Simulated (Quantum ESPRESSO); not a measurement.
# C (Diamond): band edges against volume, part 2 of 3

How do the gap and the masses of C (Diamond) follow its volume? The cell was relaxed beforehand at this level; its volume lies 1.1 % under that of the starting entry.

Quantum ESPRESSO 7.5; DFT PBEsol, scalar-relativistic, plane waves, GBRV ultrasoft pseudopotentials.

So far, gap (eV): step 4 (band edges, V/V0 = 1) 4.03; step 6 (cell volume -2.0 %) 4.08; step 8 (cell volume +2.0 %) 3.99.

## (10) Band edges, V/V0 = 0.96

File bands.in:

```
 &control
  verbosity = 'high'
    calculation='bands',
    prefix='x',
    outdir='./tmp',
    pseudo_dir='./pseudo',
 /
 &system
  nbnd = 12
    ibrav=0,
    nat=2,
    ntyp=1,
    ecutwfc=45.0,
    ecutrho=270.0,
    occupations='smearing',
    smearing='gaussian',
    degauss=0.001,
 /
 &electrons
  diago_full_acc = .true.
  diago_thr_init = 1.0d-9
    conv_thr=1.0d-10,
    mixing_beta=0.7,
    electron_maxstep=100,
 /
ATOMIC_SPECIES
 C      12.0110  C.upf
CELL_PARAMETERS angstrom
     0.000000000    1.753032230    1.753032230
     1.753032230    0.000000000    1.753032230
     1.753032230    1.753032230    0.000000000
ATOMIC_POSITIONS crystal
 C      0.500000000   0.500000000   0.500000000
 C      0.750000000   0.750000000   0.750000000
K_POINTS crystal
 106
   0.000000000  0.368743455  0.368743455 1
   0.000000000  0.379903605  0.379903605 1
   0.011160150  0.368743455  0.379903605 1
   0.011160150  0.379903605  0.368743455 1
   0.007891418  0.376634873  0.384526290 1
  -0.007891418  0.376634873  0.368743455 1
   0.007891418  0.384526290  0.376634873 1
  -0.007891418  0.368743455  0.376634873 1
      [... 98 more points cut here ...]
```

The run is started by

```sh
> OMP_NUM_THREADS=1 mpirun -n 3 pw.x -nk 3 -in bands.in > bands.out
```

Log:

```text
[banner, memory and clock lines left out]
Program PWSCF v.7.5

     Atomic positions and unit cell read from directory:
     ./tmp/x.save/

     Message from routine setup:
     using ibrav=0 with symmetry is DISCOURAGED, use correct ibrav instead

     G-vector sticks info

     bravais-lattice index     =            0
     lattice parameter (alat)  =       4.6849  a.u.
     unit-cell volume          =      72.7104 (a.u.)^3
     number of atoms/cell      =            2
     number of atomic types    =            1
     number of electrons       =         8.00
[...]
37.2143  38.3952  48.3533  49.0835

          k = 0.5215 0.0158 0.0000 (   369 PWs)   bands (ev):

    -2.8466   5.7194   8.2545   8.2642  18.4264  21.1383  29.8589  29.8802
    37.0759  38.3163  47.8374  49.2881

          k = 0.5215 0.0000 0.0158 (   369 PWs)   bands (ev):

    -2.8466   5.7194   8.2545   8.2642  18.4264  21.1383  29.8589  29.8802
    37.0759  38.3163  47.8374  49.2881

     [... levels at further points cut ...]
          k = 0.0068-0.0068-0.0068 (   339 PWs)   bands (ev):

    -7.9328  14.2573  14.2725  14.2725  19.9639  19.9639  19.9707  28.8523
    33.9267  41.2227  41.2227  42.1126

     XML data file, pseudopotentials, collected wavefunctions
```

Run time: 3.9 s. Hardware: 3 MPI ranks of Intel Xeon at 2.80GHz (Skylake/Cascade Lake), shared host; peak memory 0.16 GiB; 11 s of CPU time.

Principal masses from central differences at 0.008 and 0.03 1/Å; none where several bands meet, where no mass tensor could be fitted or where the gap at the point is too small for a parabola; 0.04 and 0.08 1/Å away from Γ, extrapolated to zero step, since the plane-wave count jumps with k. Band extrema:

```csv
band,point,k1,k2,k3,valleys in the zone,degeneracy,E - E_VBM (eV),direct gap there (eV),m1 (m_e),m2 (m_e),m3 (m_e),DOS mass of one valley (m_e),conductivity mass (m_e),non-parabolicity (1/eV)
conduction,Γ-X 0.74,0,0.3687,0.3687,6,1,4.128,10.14,0.286,0.286,1.66,0.514,0.395,-
valence,Γ,0,0,0,1,3,0,5.68,-,-,-,-,-,-
```

The gap is 4.128 eV, +93 meV against the first member of the series.

## (11) Cell, V/V0 = 1.04

The cell differs from the one that the last finished run ended in (a 2.479 → 2.546 Å, b 2.479 → 2.546 Å, c 2.479 → 2.546 Å).

File scf.in:

```
 &control
    calculation='scf',
    prefix='x',
    outdir='./tmp',
    pseudo_dir='./pseudo',
    tprnfor=.true.,
    tstress=.true.,
 /
 &system
    ibrav=0,
    nat=2,
    ntyp=1,
    ecutwfc=45.0,
    ecutrho=270.0,
    occupations='smearing',
    smearing='gaussian',
    degauss=0.001,
 /
 &electrons
    conv_thr=1.0d-10,
    mixing_beta=0.7,
    electron_maxstep=100,
 /
ATOMIC_SPECIES
 C      12.0110  C.upf
CELL_PARAMETERS angstrom
     0.000000000    1.800434265    1.800434265
     1.800434265    0.000000000    1.800434265
     1.800434265    1.800434265    0.000000000
ATOMIC_POSITIONS crystal
 C      0.500000000   0.500000000   0.500000000
 C      0.750000000   0.750000000   0.750000000
K_POINTS automatic
 8 8 8 0 0 0
```

The run is started by

```sh
> OMP_NUM_THREADS=1 mpirun -n 3 pw.x -nk 3 -in scf.in > scf.out
```

Log:

```text
[banner, memory and clock lines left out]
Program PWSCF v.7.5

     Message from routine setup:
     using ibrav=0 with symmetry is DISCOURAGED, use correct ibrav instead

     G-vector sticks info

     bravais-lattice index     =            0
     lattice parameter (alat)  =       4.8116  a.u.
     unit-cell volume          =      78.7696 (a.u.)^3
     number of atoms/cell      =            2
     number of atomic types    =            1
[...]
Total force =     0.000000     Total SCF correction =     0.000000

     Computing stress (Cartesian axis) and pressure

          total   stress  (Ry/bohr**3)                   (kbar)     P=     -163.85
  -0.00111380   0.00000000   0.00000000         -163.85        0.00        0.00
   0.00000000  -0.00111380   0.00000000            0.00     -163.85        0.00
   0.00000000   0.00000000  -0.00111380            0.00        0.00     -163.85

     XML data file, charge density, pseudopotentials, collected wavefunctions
[key lines of the parts left out:]
!    total energy              =     -22.94585808 Ry
the Fermi energy is    15.1496 ev
convergence has been achieved in   7 iterations
```

Wall time 2.8 s (3 MPI ranks); peak memory 0.16 GiB.

The pressure is -16.38 GPa.

The run ends at a pressure of -16.38 GPa.

## (12) Band edges, V/V0 = 1.04

File bands.in:

```
 &control
  verbosity = 'high'
    calculation='bands',
    prefix='x',
    outdir='./tmp',
    pseudo_dir='./pseudo',
 /
 &system
  nbnd = 12
    ibrav=0,
    nat=2,
    ntyp=1,
    ecutwfc=45.0,
    ecutrho=270.0,
    occupations='smearing',
    smearing='gaussian',
    degauss=0.001,
 /
 &electrons
  diago_full_acc = .true.
  diago_thr_init = 1.0d-9
    conv_thr=1.0d-10,
    mixing_beta=0.7,
    electron_maxstep=100,
 /
ATOMIC_SPECIES
 C      12.0110  C.upf
CELL_PARAMETERS angstrom
     0.000000000    1.800434265    1.800434265
     1.800434265    0.000000000    1.800434265
     1.800434265    1.800434265    0.000000000
ATOMIC_POSITIONS crystal
 C      0.500000000   0.500000000   0.500000000
 C      0.750000000   0.750000000   0.750000000
K_POINTS crystal
 106
   0.000000000  0.365875153  0.365875153 1
   0.000000000  0.377337074  0.377337074 1
   0.011461921  0.365875153  0.377337074 1
   0.011461921  0.377337074  0.365875153 1
   0.008104802  0.373979955  0.382084757 1
  -0.008104802  0.373979955  0.365875153 1
   0.008104802  0.382084757  0.373979955 1
  -0.008104802  0.365875153  0.373979955 1
      [... 98 more points cut here ...]
```

The run is started by

```sh
> OMP_NUM_THREADS=1 mpirun -n 3 pw.x -nk 3 -in bands.in > bands.out
```

Log:

```text
[banner, memory and clock lines left out]
Program PWSCF v.7.5

     Atomic positions and unit cell read from directory:
     ./tmp/x.save/

     Message from routine setup:
     using ibrav=0 with symmetry is DISCOURAGED, use correct ibrav instead

     G-vector sticks info

     bravais-lattice index     =            0
     lattice parameter (alat)  =       4.8116  a.u.
     unit-cell volume          =      78.7696 (a.u.)^3
     number of atoms/cell      =            2
     number of atomic types    =            1
     number of electrons       =         8.00
[...]
34.0850  35.6009  45.5379  46.1342

          k = 0.5174 0.0162 0.0000 (   405 PWs)   bands (ev):

    -3.5702   4.6591   7.2702   7.2808  16.7888  19.5179  27.3085  27.3296
    33.9377  35.5351  45.0245  46.3205

          k = 0.5174 0.0000 0.0162 (   405 PWs)   bands (ev):

    -3.5702   4.6591   7.2702   7.2808  16.7888  19.5179  27.3085  27.3296
    33.9377  35.5351  45.0245  46.3205

     [... levels at further points cut ...]
          k = 0.0070-0.0070-0.0070 (   411 PWs)   bands (ev):

    -8.3066  12.7995  12.8146  12.8146  18.2875  18.2875  18.2936  25.5646
    31.4284  38.8694  38.8694  39.7393

     XML data file, pseudopotentials, collected wavefunctions
```

The job ended after 4.9 s (3 MPI ranks; peak memory 0.16 GiB; 13 s of CPU time).

Principal masses from central differences at 0.008 and 0.03 1/Å; none where several bands meet, where no mass tensor could be fitted or where the gap at the point is too small for a parabola; 0.04 and 0.08 1/Å away from Γ, extrapolated to zero step, since the plane-wave count jumps with k. Band extrema:

```csv
band,point,k1,k2,k3,valleys in the zone,degeneracy,E - E_VBM (eV),direct gap there (eV),m1 (m_e),m2 (m_e),m3 (m_e),DOS mass of one valley (m_e),conductivity mass (m_e),non-parabolicity (1/eV)
conduction,Γ-X 0.73,0,0.3659,0.3659,6,1,3.948,9.484,0.287,0.287,1.62,0.51,0.395,-
valence,Γ,0,0,0,1,3,0,5.462,-,-,-,-,-,-
```

The gap is 3.948 eV, -87 meV against the first member of the series.

## (13) Cell, V/V0 = 0.94

The cell differs from the one that the last finished run ended in (a 2.546 → 2.462 Å, b 2.546 → 2.462 Å, c 2.546 → 2.462 Å).

scf.in, as its differences from that of step 11:

```diff
@@ -26,5 +26,5 @@
 CELL_PARAMETERS angstrom
-     0.000000000    1.800434265    1.800434265
-     1.800434265    0.000000000    1.800434265
-     1.800434265    1.800434265    0.000000000
+     0.000000000    1.740772863    1.740772863
+     1.740772863    0.000000000    1.740772863
+     1.740772863    1.740772863    0.000000000
 ATOMIC_POSITIONS crystal
```

The run is started by

```sh
> OMP_NUM_THREADS=1 mpirun -n 3 pw.x -nk 3 -in scf.in > scf.out
```

Log:

```text
[banner, memory and clock lines left out]
Program PWSCF v.7.5

     Message from routine setup:
     using ibrav=0 with symmetry is DISCOURAGED, use correct ibrav instead

     G-vector sticks info

     bravais-lattice index     =            0
     lattice parameter (alat)  =       4.6522  a.u.
     unit-cell volume          =      71.1956 (a.u.)^3
     number of atoms/cell      =            2
     number of atomic types    =            1
[...]
Total force =     0.000000     Total SCF correction =     0.000000

     Computing stress (Cartesian axis) and pressure

          total   stress  (Ry/bohr**3)                   (kbar)     P=      311.39
   0.00211681  -0.00000000  -0.00000000          311.39       -0.00       -0.00
  -0.00000000   0.00211681   0.00000000           -0.00      311.39        0.00
  -0.00000000  -0.00000000   0.00211681           -0.00       -0.00      311.39

     XML data file, charge density, pseudopotentials, collected wavefunctions
[key lines of the parts left out:]
!    total energy              =     -22.94282955 Ry
the Fermi energy is    17.4582 ev
convergence has been achieved in   7 iterations
```

Run time: 3.8 s. Hardware: 3 MPI ranks; peak memory 0.16 GiB.

The pressure is 31.14 GPa.

The run ends at a pressure of 31.14 GPa.

## (14) Band edges, V/V0 = 0.94

File bands.in:

```
 &control
  verbosity = 'high'
    calculation='bands',
    prefix='x',
    outdir='./tmp',
    pseudo_dir='./pseudo',
 /
 &system
  nbnd = 12
    ibrav=0,
    nat=2,
    ntyp=1,
    ecutwfc=45.0,
    ecutrho=270.0,
    occupations='smearing',
    smearing='gaussian',
    degauss=0.001,
 /
 &electrons
  diago_full_acc = .true.
  diago_thr_init = 1.0d-9
    conv_thr=1.0d-10,
    mixing_beta=0.7,
    electron_maxstep=100,
 /
ATOMIC_SPECIES
 C      12.0110  C.upf
CELL_PARAMETERS angstrom
     0.000000000    1.740772863    1.740772863
     1.740772863    0.000000000    1.740772863
     1.740772863    1.740772863    0.000000000
ATOMIC_POSITIONS crystal
 C      0.500000000   0.500000000   0.500000000
 C      0.750000000   0.750000000   0.750000000
K_POINTS crystal
 106
   0.000000000  0.369641058  0.369641058 1
   0.000000000  0.380723162  0.380723162 1
   0.011082104  0.369641058  0.380723162 1
   0.011082104  0.380723162  0.369641058 1
   0.007836231  0.377477289  0.385313520 1
  -0.007836231  0.377477289  0.369641058 1
   0.007836231  0.385313520  0.377477289 1
  -0.007836231  0.369641058  0.377477289 1
      [... 98 more points cut here ...]
```

The run is started by

```sh
> OMP_NUM_THREADS=1 mpirun -n 3 pw.x -nk 3 -in bands.in > bands.out
```

Log:

```text
[banner, memory and clock lines left out]
Program PWSCF v.7.5

     Atomic positions and unit cell read from directory:
     ./tmp/x.save/

     Message from routine setup:
     using ibrav=0 with symmetry is DISCOURAGED, use correct ibrav instead

     G-vector sticks info

     bravais-lattice index     =            0
     lattice parameter (alat)  =       4.6522  a.u.
     unit-cell volume          =      71.1956 (a.u.)^3
     number of atoms/cell      =            2
     number of atomic types    =            1
     number of electrons       =         8.00
[...]
38.0807  39.1621  49.1269  49.8837

          k = 0.5228 0.0157 0.0000 (   360 PWs)   bands (ev):

    -2.6441   6.0020   8.5221   8.5316  18.8740  21.5713  30.5598  30.5811
    37.9456  39.0795  48.6094  50.0938

          k = 0.5228-0.0000 0.0157 (   360 PWs)   bands (ev):

    -2.6441   6.0020   8.5221   8.5316  18.8740  21.5713  30.5598  30.5811
    37.9456  39.0795  48.6094  50.0938

     [... levels at further points cut ...]
          k = 0.0068-0.0068-0.0068 (   339 PWs)   bands (ev):

    -7.8291  14.6557  14.6709  14.6709  20.4204  20.4204  20.4274  29.7474
    34.6115  41.8640  41.8640  42.7587

     XML data file, pseudopotentials, collected wavefunctions
```

Run time: 3.5 s. Hardware: 3 MPI ranks; peak memory 0.16 GiB.

Principal masses from central differences at 0.008 and 0.03 1/Å; none where several bands meet, where no mass tensor could be fitted or where the gap at the point is too small for a parabola; 0.04 and 0.08 1/Å away from Γ, extrapolated to zero step, since the plane-wave count jumps with k. Band extrema:

```csv
band,point,k1,k2,k3,valleys in the zone,degeneracy,E - E_VBM (eV),direct gap there (eV),m1 (m_e),m2 (m_e),m3 (m_e),DOS mass of one valley (m_e),conductivity mass (m_e),non-parabolicity (1/eV)
conduction,Γ-X 0.74,0,0.3696,0.3696,6,1,4.177,10.32,0.286,0.286,1.67,0.514,0.395,-
valence,Γ,0,0,0,1,3,0,5.737,-,-,-,-,-,-
```

The gap is 4.177 eV, +142 meV against the first member of the series.

## (15) Cell, V/V0 = 1.06

The cell differs from the one that the last finished run ended in (a 2.462 → 2.562 Å, b 2.462 → 2.562 Å, c 2.462 → 2.562 Å).

scf.in, as its differences from that of step 13:

```diff
@@ -26,5 +26,5 @@
 CELL_PARAMETERS angstrom
-     0.000000000    1.740772863    1.740772863
-     1.740772863    0.000000000    1.740772863
-     1.740772863    1.740772863    0.000000000
+     0.000000000    1.811902308    1.811902308
+     1.811902308    0.000000000    1.811902308
+     1.811902308    1.811902308    0.000000000
 ATOMIC_POSITIONS crystal
```

The run is started by

```sh
> OMP_NUM_THREADS=1 mpirun -n 3 pw.x -nk 3 -in scf.in > scf.out
```

Log:

```text
[banner, memory and clock lines left out]
Program PWSCF v.7.5

     Message from routine setup:
     using ibrav=0 with symmetry is DISCOURAGED, use correct ibrav instead

     G-vector sticks info

     bravais-lattice index     =            0
     lattice parameter (alat)  =       4.8423  a.u.
     unit-cell volume          =      80.2844 (a.u.)^3
     number of atoms/cell      =            2
     number of atomic types    =            1
[...]
Total force =     0.000000     Total SCF correction =     0.000000

     Computing stress (Cartesian axis) and pressure

          total   stress  (Ry/bohr**3)                   (kbar)     P=     -235.05
  -0.00159786  -0.00000000   0.00000000         -235.05       -0.00        0.00
  -0.00000000  -0.00159786   0.00000000           -0.00     -235.05        0.00
   0.00000000   0.00000000  -0.00159786            0.00        0.00     -235.05

     XML data file, charge density, pseudopotentials, collected wavefunctions
[key lines of the parts left out:]
!    total energy              =     -22.94384152 Ry
the Fermi energy is    14.7342 ev
convergence has been achieved in   7 iterations
```

The job ended after 2.9 s (3 MPI ranks; peak memory 0.16 GiB).

The pressure is -23.51 GPa.

The run ends at a pressure of -23.51 GPa.

## (16) Band edges, V/V0 = 1.06

File bands.in:

```
 &control
  verbosity = 'high'
    calculation='bands',
    prefix='x',
    outdir='./tmp',
    pseudo_dir='./pseudo',
 /
 &system
  nbnd = 12
    ibrav=0,
    nat=2,
    ntyp=1,
    ecutwfc=45.0,
    ecutrho=270.0,
    occupations='smearing',
    smearing='gaussian',
    degauss=0.001,
 /
 &electrons
  diago_full_acc = .true.
  diago_thr_init = 1.0d-9
    conv_thr=1.0d-10,
    mixing_beta=0.7,
    electron_maxstep=100,
 /
ATOMIC_SPECIES
 C      12.0110  C.upf
CELL_PARAMETERS angstrom
     0.000000000    1.811902308    1.811902308
     1.811902308    0.000000000    1.811902308
     1.811902308    1.811902308    0.000000000
ATOMIC_POSITIONS crystal
 C      0.500000000   0.500000000   0.500000000
 C      0.750000000   0.750000000   0.750000000
K_POINTS crystal
 106
   0.000000000  0.365260617  0.365260617 1
   0.000000000  0.376795546  0.376795546 1
   0.011534928  0.365260617  0.376795546 1
   0.011534928  0.376795546  0.365260617 1
   0.008156426  0.373417043  0.381573469 1
  -0.008156426  0.373417043  0.365260617 1
   0.008156426  0.381573469  0.373417043 1
  -0.008156426  0.365260617  0.373417043 1
      [... 98 more points cut here ...]
```

The run is started by

```sh
> OMP_NUM_THREADS=1 mpirun -n 3 pw.x -nk 3 -in bands.in > bands.out
```

Log:

```text
[banner, memory and clock lines left out]
Program PWSCF v.7.5

     Atomic positions and unit cell read from directory:
     ./tmp/x.save/

     Message from routine setup:
     using ibrav=0 with symmetry is DISCOURAGED, use correct ibrav instead

     G-vector sticks info

     bravais-lattice index     =            0
     lattice parameter (alat)  =       4.8423  a.u.
     unit-cell volume          =      80.2844 (a.u.)^3
     number of atoms/cell      =            2
     number of atomic types    =            1
     number of electrons       =         8.00
[...]
33.3778  34.9626  44.8940  45.4549

          k = 0.5166 0.0163-0.0000 (   424 PWs)   bands (ev):

    -3.7336   4.4121   7.0440   7.0546  16.4134  19.1389  26.7256  26.7469
    33.2288  34.8996  44.3804  45.6371

          k = 0.5166-0.0000 0.0163 (   424 PWs)   bands (ev):

    -3.7336   4.4121   7.0440   7.0546  16.4134  19.1389  26.7256  26.7469
    33.2288  34.8996  44.3804  45.6371

     [... levels at further points cut ...]
          k = 0.0071-0.0071-0.0071 (   411 PWs)   bands (ev):

    -8.3910  12.4663  12.4814  12.4814  17.9024  17.9024  17.9084  24.8095
    30.8576  38.3290  38.3290  39.1937

     XML data file, pseudopotentials, collected wavefunctions
```

The job ended after 4.2 s (3 MPI ranks; peak memory 0.16 GiB; 12 s of CPU time).

Principal masses from central differences at 0.008 and 0.03 1/Å; none where several bands meet, where no mass tensor could be fitted or where the gap at the point is too small for a parabola; 0.04 and 0.08 1/Å away from Γ, extrapolated to zero step, since the plane-wave count jumps with k. Band extrema:

```csv
band,point,k1,k2,k3,valleys in the zone,degeneracy,E - E_VBM (eV),direct gap there (eV),m1 (m_e),m2 (m_e),m3 (m_e),DOS mass of one valley (m_e),conductivity mass (m_e),non-parabolicity (1/eV)
conduction,Γ-X 0.73,0,0.3653,0.3653,6,1,3.906,9.335,0.287,0.287,1.58,0.507,0.395,-
valence,Γ,0,0,0,1,3,0,5.41,-,-,-,-,-,-
```

The gap is 3.906 eV, -129 meV against the first member of the series.

## (17) Cell, V/V0 = 0.91

The cell differs from the one that the last finished run ended in (a 2.562 → 2.435 Å, b 2.562 → 2.435 Å, c 2.562 → 2.435 Å).

scf.in, as its differences from that of step 15:

```diff
@@ -26,5 +26,5 @@
 CELL_PARAMETERS angstrom
-     0.000000000    1.811902308    1.811902308
-     1.811902308    0.000000000    1.811902308
-     1.811902308    1.811902308    0.000000000
+     0.000000000    1.722053424    1.722053424
+     1.722053424    0.000000000    1.722053424
+     1.722053424    1.722053424    0.000000000
 ATOMIC_POSITIONS crystal
```

The run is started by

```sh
> OMP_NUM_THREADS=1 mpirun -n 3 pw.x -nk 3 -in scf.in > scf.out
```

Log:

```text
[banner, memory and clock lines left out]
Program PWSCF v.7.5

     Message from routine setup:
     using ibrav=0 with symmetry is DISCOURAGED, use correct ibrav instead

     G-vector sticks info

     bravais-lattice index     =            0
     lattice parameter (alat)  =       4.6021  a.u.
     unit-cell volume          =      68.9234 (a.u.)^3
     number of atoms/cell      =            2
     number of atomic types    =            1
[...]
Total force =     0.000000     Total SCF correction =     0.000000

     Computing stress (Cartesian axis) and pressure

          total   stress  (Ry/bohr**3)                   (kbar)     P=      502.83
   0.00341817   0.00000000   0.00000000          502.83        0.00        0.00
   0.00000000   0.00341817  -0.00000000            0.00      502.83       -0.00
  -0.00000000  -0.00000000   0.00341817           -0.00       -0.00      502.83

     XML data file, charge density, pseudopotentials, collected wavefunctions
[key lines of the parts left out:]
!    total energy              =     -22.93650874 Ry
the Fermi energy is    18.2378 ev
convergence has been achieved in   7 iterations
```

Elapsed: 2.3 s, on 3 MPI ranks; peak memory 0.16 GiB; 6.1 s of CPU time.

The pressure is 50.28 GPa.

The run ends at a pressure of 50.28 GPa.

[end of part 2 of 3]

[Launcher and loader lines and one remark on files are left out of these logs.]

[Logs are printed without paths, hosts, clocks, repeated set-up lines and the standing remarks that a program may print on its own settings, such as how far it seeks lower states.]

[Hosts, paths, dates, database ids (printed as entryN), source tags and the programs' standing remarks are cut or masked in the printed files.]
